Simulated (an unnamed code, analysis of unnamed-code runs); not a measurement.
# The vacancy V_Br in LiBr (Fm-3m) at charge +1

One charge state (+1) of a vacancy in LiBr (Fm-3m), run in a cell of 54 host atoms with 1 Br taken out.

Program: the unnamed code. Level of theory: plane-wave PAW DFT, PBE; relaxation and single points of a defect supercell at fixed charge in a uniform background. Results are calculated unless marked as measured.

### 1. The structure

The cell holds 53 atoms: 27 Li and 26 Br. Cell: a = 11.686 Å, b = 11.686 Å, c = 11.686 Å, α = 60.0°, β = 60.0°, γ = 60.0°. It derives from LiBr (space group Fm-3m). Nearest the centre at fractional (0.500, 0.500, 0.500): Li50 at 2.75 Å, Li46 at 2.75 Å, Li34 at 2.75 Å, Li32 at 2.75 Å, Li44 at 2.75 Å, Li28 at 2.75 Å, Br26 at 3.90 Å, Br31 at 3.90 Å. The cell carries charge +1.

As a file:

```xyz
53
Lattice="0.0000 8.2633 8.2633 8.2633 0.0000 8.2633 8.2633 8.2633 0.0000" Properties=species:S:1:pos:R:3 pbc="T T T"
Li    0.0000    0.0000    0.0000
Br    2.7544    2.7544    2.7544
Li    2.7544    2.7544    0.0000
Br    5.5089    5.5089    2.7544
Li    5.5089    5.5089    0.0000
Br    8.2633    8.2633    2.7544
Li    2.7544    0.0000    2.7544
Br    5.5089    2.7544    5.5089
Li    5.5089    2.7544    2.7544
Br    8.2633    5.5089    5.5089
Li    8.2633    5.5089    2.7544
Br   11.0178    8.2633    5.5089
Li    5.5089    0.0000    5.5089
Br    8.2633    2.7544    8.2633
Li    8.2633    2.7544    5.5089
Br   11.0178    5.5089    8.2633
Li   11.0178    5.5089    5.5089
Br   13.7722    8.2633    8.2633
Li    0.0000    2.7544    2.7544
Br    2.7544    5.5089    5.5089
Li    2.7544    5.5089    2.7544
Br    5.5089    8.2633    5.5089
Li    5.5089    8.2633    2.7544
Br    8.2633   11.0178    5.5089
Li    2.7544    2.7544    5.5089
Br    5.5089    5.5089    8.2633
Li    5.5089    5.5089    5.5089
Li    8.2633    8.2633    5.5089
Br   11.0178   11.0178    8.2633
Li    5.5089    2.7544    8.2633
Br    8.2633    5.5089   11.0178
Li    8.2633    5.5089    8.2633
Br   11.0178    8.2633   11.0178
Li   11.0178    8.2633    8.2633
Br   13.7722   11.0178   11.0178
Li    0.0000    5.5089    5.5089
Br    2.7544    8.2633    8.2633
Li    2.7544    8.2633    5.5089
Br    5.5089   11.0178    8.2633
Li    5.5089   11.0178    5.5089
Br    8.2633   13.7722    8.2633
Li    2.7544    5.5089    8.2633
Br    5.5089    8.2633   11.0178
Li    5.5089    8.2633    8.2633
Br    8.2633   11.0178   11.0178
Li    8.2633   11.0178    8.2633
Br   11.0178   13.7722   11.0178
Li    5.5089    5.5089   11.0178
Br    8.2633    8.2633   13.7722
Li    8.2633    8.2633   11.0178
Br   11.0178   11.0178   13.7722
Li   11.0178   11.0178   11.0178
Br   13.7722   13.7722   13.7722
```

The host's dielectric constants go in as inputs: 3.56 for the electrons alone, 12.63 with the ions, from a response run on this crystal (DFPT, PBEsol) at that run's own cell.

The cell's shortest repeat is 11.7 Å.

### 2. Relaxing the atoms, PBE

Random displacements of about 0.05 Å break the site symmetry at the start, so that the relaxation can reach a distorted minimum if there is one. Forces are taken at the zone centre alone. The cell holds 1 electron fewer than the neutral one, with a uniform background that keeps it neutral on the whole.

File qp1.relax_smeared/input.yaml:

```yaml
crystal:
  lattice:
    - [0.0, 2.75444022, 2.75444022]
    - [2.75444022, 0.0, 2.75444022]
    - [2.75444022, 2.75444022, 0.0]
  atoms:
    - { symbol: Li, position: [0.0, 0.0, 0.0] }
    - { symbol: Br, position: [0.5, 0.5, 0.5] }
  supercell: [3, 3, 3]
  defects: [{ vacancy: 27 }]
total_charge: 1
basis:
  ecutwfc: 420
  xc_grid: 2
hamiltonian:
  xc: pbe
kpoints:
  mp_grid: { grid: [1, 1, 1] }
scf:
  occupations: { method: fermi_dirac, width: 0.01 }
  max_iter: 60
output:
  forces: true
  charged_corrections: { epsilon: 3.56, static_epsilon: 12.63 }
relax:
  f_tol: 0.01
  max_steps: 80
  random_displacement: { amplitude: 0.05, seed: 7 }
checkpoint:
  write: "../qp1.relax_smeared.run"
  compress: false
  write_wavefunctions: true
  write_every: 100000
```

Launch:

```bash
dft run input.yaml --threads 4 --pin off --max-ram 7536MiB --backend cpu --events-out ev --progress --plain --runs-dir out
```

Numbers of over 12 decimals in the logs are rounded to 6 here.

Output:

```text
[... repeated set-up lines and file paths are left out, and long positions are rounded to six places ...]
Engine: dft, x86_64-unknown-linux-gnu
Pseudopotentials: kind: paw
Pseudopotential: Li, paw, valence charge 3, recommended cutoff 420 eV (normal), Li.paw
Pseudopotential: Br, paw, valence charge 7, recommended cutoff 420 eV (normal), Br.paw
Functional definition: PBE
  parameter kappa = 0.804
  parameter beta = 0.066725
  exchange = pbe_x(kappa = kappa, mu = beta*pi^2/3)
  correlation = pbe_c(beta = beta)
Crystal: 53 atoms, lattice volume = 1128.480 Å³
Basis set: ecut = 420 eV, 22123 PW (Γ), exchange–correlation on 160×160×160 points (8 copies of the dense FFT grid, shifted against one another)
Bands: 184, of which v1, the nominal top of the filled ones, is band 131 counted from 1 (130 counted from 0)
Symmetry: 1 space group operations
k-points: 1
Non-local potential: Li, projectors of the file, l = 0: 3, l = 1: 2, l = 2: 1
Non-local potential: Br, projectors of the file, l = 0: 2, l = 1: 2, l = 2: 2
PAW form: soft (Blöchl's): semilocal exchange-correlation on the pseudo side does not see the compensation charge
PAW one-centre angular grid: Li, 110 points (default); XC on 64 Gauss nodes
PAW one-centre angular grid: Br, 110 points (default); XC on 64 Gauss nodes
Initial density: superposition of atomic densities (neutral atoms scaled as one to the charged cell's electrons: chi_scale 0, normalization atom), corrected by the library's trained network
Initial wavefunctions: pseudopotential atomic-orbital guess
Functional: x = pbe(κ = 0.804, μ = 0.219515), c = pbe(β = 0.066725)
SCF iter   1: F=—  HF=-77972.078319 eV  |F-HF|=—  |Δ(HF+E_count)|=         —  Δρ=3.07e-3  dr2=3.56e-1  ethr=1.77e-3  ⟨swp⟩=9.0  Hψ=877  notcnv=0  defer=30
preconditioner: auto → Resta (q_TF=auto, 2.139 Å⁻¹)  ε∞=2.9  [insulator: Δε(μ)=3.261 eV  Ē_g=11.690 eV  σ=0.010 eV  W_gap=1.00  n_scr=168 (ndim 8)  ℏωp=15.9 eV  f_vac=0.001  D(μ)=0.00/eV (n_scr^D=0)  ε∞_Penn≈2.9]
SCF iter   2: F=—  HF=-77972.003732 eV  |F-HF|=—  |Δ(HF+E_count)|=   7.46e-2  Δρ=1.44e-3  dr2=8.75e-2  ethr=1.36e-4  ⟨swp⟩=3.0  Hψ=265  notcnv=0  defer=44
SCF iter   3: F=—  HF=-77971.998208 eV  |F-HF|=—  |Δ(HF+E_count)|=   5.52e-3  Δρ=4.57e-4  dr2=1.05e-2  ethr=3.34e-5  ⟨swp⟩=4.0  Hψ=240  notcnv=0  defer=44
SCF iter   4: F=—  HF=-77972.008492 eV  |F-HF|=—  |Δ(HF+E_count)|=   1.03e-2  Δρ=1.16e-4  dr2=4.52e-4  ethr=4.02e-6  ⟨swp⟩=4.0  Hψ=245  notcnv=0  defer=44
SCF iter   5: F=—  HF=-77972.010677 eV  |F-HF|=—  |Δ(HF+E_count)|=   2.18e-3  Δρ=3.98e-5  dr2=3.71e-5  ethr=1.72e-7  ⟨swp⟩=4.0  Hψ=270  notcnv=0  defer=44
SCF iter   6: F=-77972.010750 eV  HF=-77972.010748 eV  |F-HF|=2.54e-6  |Δ(HF+E_count)|=   7.11e-5  Δρ=8.62e-6  dr2=1.45e-6  ethr=9.54e-10  ⟨swp⟩=3.0  Hψ=643  notcnv=0
SCF 1 converged in 6 iterations: F = -77972.010750 eV  dr2 = 1.45e-6
  greatest PAW one-centre occupation: 1.000 electrons in one spin orbital (limit 2), on the Li atom at site 49 (counted from 0), in its partial waves of l = 0
relax step   1: F+E_penalty+E_count = -77972.01075043 eV  Δ(F+E_penalty+E_count) = +0.000e0 eV  max|allowed force component| = 7.218e-1 eV/Å  Δτ_max = 0.0000 Å  (6 SCF iters, dr2 threshold 2.50e-6 eV, accepted)
[... the SCF cycles and remarks between the steps are left out from here to the last step ...]
relax step   2: F+E_penalty+E_count = -77972.80308204 eV  Δ(F+E_penalty+E_count) = -7.923e-1 eV  max|allowed force component| = 2.447e-1 eV/Å  Δτ_max = 0.1950 Å  (6 SCF iters, dr2 threshold 3.26e-5 eV, accepted)
relax step   3: F+E_penalty+E_count = -77972.91390436 eV  Δ(F+E_penalty+E_count) = -1.108e-1 eV  max|allowed force component| = 1.033e-1 eV/Å  Δτ_max = 0.2000 Å  (6 SCF iters, dr2 threshold 3.74e-6 eV, accepted)
relax step   4: F+E_penalty+E_count = -77972.93313768 eV  Δ(F+E_penalty+E_count) = -1.923e-2 eV  max|allowed force component| = 5.252e-3 eV/Å  Δτ_max = 0.0570 Å  (5 SCF iters, dr2 threshold 1.23e-6 eV, accepted)
iter 1 solved again at ethr=2.21e-10 eV; its pass at ethr=3.10e-3 eV (dr2=5.80e-7 eV) is discarded
SCF iter   1: F=—  HF=-77972.933259 eV  |F-HF|=—  |Δ(HF+E_count)|=         —  Δρ=4.73e-6  dr2=5.82e-7  ethr=2.21e-10  ⟨swp⟩=1.0  Hψ=510  notcnv=0  defer=44
SCF iter   2: F=—  HF=-77972.933138 eV  |F-HF|=—  |Δ(HF+E_count)|=   1.21e-4  Δρ=2.51e-6  dr2=1.72e-7  ethr=2.21e-10  ⟨swp⟩=2.0  Hψ=271  notcnv=0  defer=44
SCF iter   3: F=-77972.933138 eV  HF=-77972.933138 eV  |F-HF|=2.20e-8  |Δ(HF+E_count)|=   3.26e-8  Δρ=9.21e-7  dr2=3.25e-8  ethr=3.82e-11  ⟨swp⟩=4.0  Hψ=480  notcnv=0
SCF 5 converged in 3 iterations: F = -77972.933138 eV  dr2 = 3.25e-8
relax step   5: F+E_penalty+E_count = -77972.93313783 eV  Δ(F+E_penalty+E_count) = -1.497e-7 eV  max|allowed force component| = 5.198e-3 eV/Å  Δτ_max = 0.0000 Å  (3 SCF iters, accepted)
NSCF: frozen V_eff on 1 k-points
the band table was solved once a step of the walk had ended and its energy, with any forces and stress, was formed, with the checks that follow a solve (1068 applications of the Hamiltonian). They found nothing against the state; [...]
SCF converged after 3 iterations
Free energy (F): -77972.933138 eV
Harris-Foulkes:  -77972.933138 eV  (|F-HF|=2.20e-8)
Internal energy: -77972.933138 eV  (E = F + TS)
E sigma→0 (E₀):  -77972.933138 eV
Fermi energy:    4.043519 eV
--- Per-component energies (eV) ---
  E_band       = -2792.927572
  E_kinetic    = 4067.762533
  E_local      = -8748.075578  (includes V_loc(G=0)·N_el)
  E_nonlocal   = 929.882933
  E_hartree    = 2343.112122
  E_xc         = -7180.897781
  E_vxc        = -3083.910845  (∫ρ·V_xc dr)
  E_paw        = -58978.311311  (= ΣΔE_a)
  E_vpaw       = -644.808300  (= ΣTr[D̂ρ^β])
  E_aug_tail   = 0.000130  (compensation charges beyond the density's cutoff)
  E_ewald      = -10406.406186
  E_smearing   = -0.000000  (= −TS)
  E_closure    = -0.000000  (closes the sum)
  E_deformation_potential = 10.277378  (in the stress; not in F)
  Σ components = -77972.933138   (vs F -77972.933138, Δ=0.00e0)
--- Forces (eV/Å), atoms counted from 1 ---
  atom   1  Li     0.00061828    -0.00053124    -0.00048130
  atom   2  Br     0.00051487    -0.00066395     0.00067630
  [... 13 atoms left out ...]
  atom  16  Br     0.00103016    -0.00037967     0.00057236
  [... 5 atoms left out ...]
  atom  22  Br     0.00036795    -0.00106012    -0.00023551
  [... 3 atoms left out ...]
  atom  26  Br     0.00134363     0.00065871    -0.00038648
  [... 1 atom left out ...]
  atom  28  Li    -0.00117128     0.00178020     0.00492587
  atom  29  Br     0.00016192     0.00065615    -0.00090208
  [... 2 atoms left out ...]
  atom  32  Li    -0.00289403     0.00462195    -0.00064447
  [... 1 atom left out ...]
  atom  34  Li    -0.00385526     0.00133839    -0.00014429
  [... 9 atoms left out ...]
  atom  44  Li     0.00519737    -0.00026362     0.00032828
  [... 1 atom left out ...]
  atom  46  Li     0.00116808    -0.00493056     0.00081690
  [... 3 atoms left out ...]
  atom  50  Li    -0.00170432    -0.00116171    -0.00501296
  [... 3 atoms left out ...]
  max |Σ_I F_I| component: 2.32e-5 eV/Å
--- Charged-cell corrections in eV (Makov–Payne, q = +1.000 e, ε = 12.630) ---
  F (periodic)     = -77972.933138  (uncorrected; the corrections below are reported, never added to it)
  E_corr1          = +0.158147  (monopole, q²α_M/2εL)
  F Makov-Payne    = -77972.774991  (F + E_corr1; no measured alignment; for a localised charge, not one spread in a band: unchecked)
  no potential alignment in this run, which stands beside a crystal: run the host's input off dft write-host-input, and read the two finished runs by dft place-levels (neither reads a slab, a wire or a sheet, whose cell leaves a vacuum)
--- Band table (eV) ---
  k-point 0: bands = ["-42.6327", "-42.6325", "-42.6323", "-42.6322", [... 176 left out ...] "10.5813", "10.6580", "10.6988", "10.6990"]
--- Relaxed structure (5 steps of the walk, 5 accepted, 0 SCFs on fresh bases) ---
  F+E_penalty+E_count = -77972.93313783 eV   max|allowed force component| = 5.198e-3 eV/Å
  atoms:
    - { symbol: Li, position: [-0.000572, 0.000364, -4.727567342594009e-5] }
    - { symbol: Br, position: [0.165705, 0.166669, 0.166538] }
    [... 13 atoms left out ...]
    - { symbol: Br, position: [0.172584, 0.827128, 0.500096] }
    [... 5 atoms left out ...]
    - { symbol: Br, position: [0.499375, 0.173671, 0.499997] }
    [... 3 atoms left out ...]
    - { symbol: Br, position: [0.499219, 0.500508, 0.172907] }
    [... 1 atom left out ...]
    - { symbol: Li, position: [0.313656, 0.315439, 0.685297] }
    - { symbol: Br, position: [0.499197, 0.500584, 0.826776] }
    [... 2 atoms left out ...]
    - { symbol: Li, position: [0.313775, 0.686068, 0.314929] }
    [... 1 atom left out ...]
    - { symbol: Li, position: [0.313934, 0.685836, 0.685196] }
    [... 9 atoms left out ...]
    - { symbol: Li, position: [0.684635, 0.315003, 0.314748] }
    [... 1 atom left out ...]
    - { symbol: Li, position: [0.684637, 0.314942, 0.685351] }
    [... 3 atoms left out ...]
    - { symbol: Li, position: [0.684557, 0.685847, 0.315040] }
    [... 3 atoms left out ...]
```

Elapsed: 14 s, on 4 threads of Intel Xeon Platinum 8488C (Sapphire Rapids), shared host; peak memory 1.1 GiB.

Relaxation path:

| step | energy less that of the first step (eV) | largest force component (eV/Å) |
| --- | --- | --- |
| 1 | 0.0000 | 0.7218 |
| 2 | -0.7923 | 0.2447 |
| 3 | -0.9032 | 0.1033 |
| 4 | -0.9224 | 0.0053 |
| 5 | -0.9224 | 0.0052 |

The atoms that moved most (Å, from the sites as typed, ahead of the random displacement, the mean shift of all atoms taken out):

| atom | dx | dy | dz | length |
| --- | --- | --- | --- | --- |
| Li44 | -0.310 | 0.000 | -0.001 | 0.310 |
| Li50 | 0.003 | 0.002 | 0.309 | 0.309 |
| Li46 | -0.002 | 0.308 | -0.001 | 0.308 |
| Li28 | 0.002 | -0.003 | -0.308 | 0.308 |
| Li32 | 0.004 | -0.308 | 0.001 | 0.308 |
| Li34 | 0.307 | -0.002 | 0.000 | 0.307 |
| Br16 | -0.055 | 0.055 | 0.000 | 0.078 |
| Br29 | -0.054 | -0.055 | 0.000 | 0.077 |

The largest force component ends at 0.0052 eV/Å, within the tolerance of 0.01 eV/Å. The energy fell by 0.92 eV, counted from the randomly displaced start.

Neighbours of the ideal centre at the end:

| atom | distance (Å) |
| --- | --- |
| Li46 | 3.057 |
| Li44 | 3.059 |
| Li50 | 3.061 |
| Li28 | 3.065 |
| Li34 | 3.066 |
| Li32 | 3.068 |
| Br43 | 3.814 |
| Br45 | 3.815 |
| Br22 | 3.817 |
| Br29 | 3.817 |
| Br39 | 3.818 |
| Br24 | 3.819 |
| Br31 | 3.823 |
| Br26 | 3.824 |
| Br16 | 3.825 |
| Br33 | 3.826 |

(Continued in part 2 of 2.)

[Logs are printed without paths, hosts, clocks, repeated set-up lines and the standing remarks that a program may print on its own settings, such as how far it seeks lower states.]

[Hosts, paths, dates, database ids (printed as entryN), source tags and the programs' standing remarks are cut or masked in the printed files.]

[A defect's name tells the site on which it was built; relaxed atoms can leave that site.]

[For some hosts the program warned that the k-mesh of the response run may be too coarse for force constants and the static dielectric constant; such warnings are not shown here.]
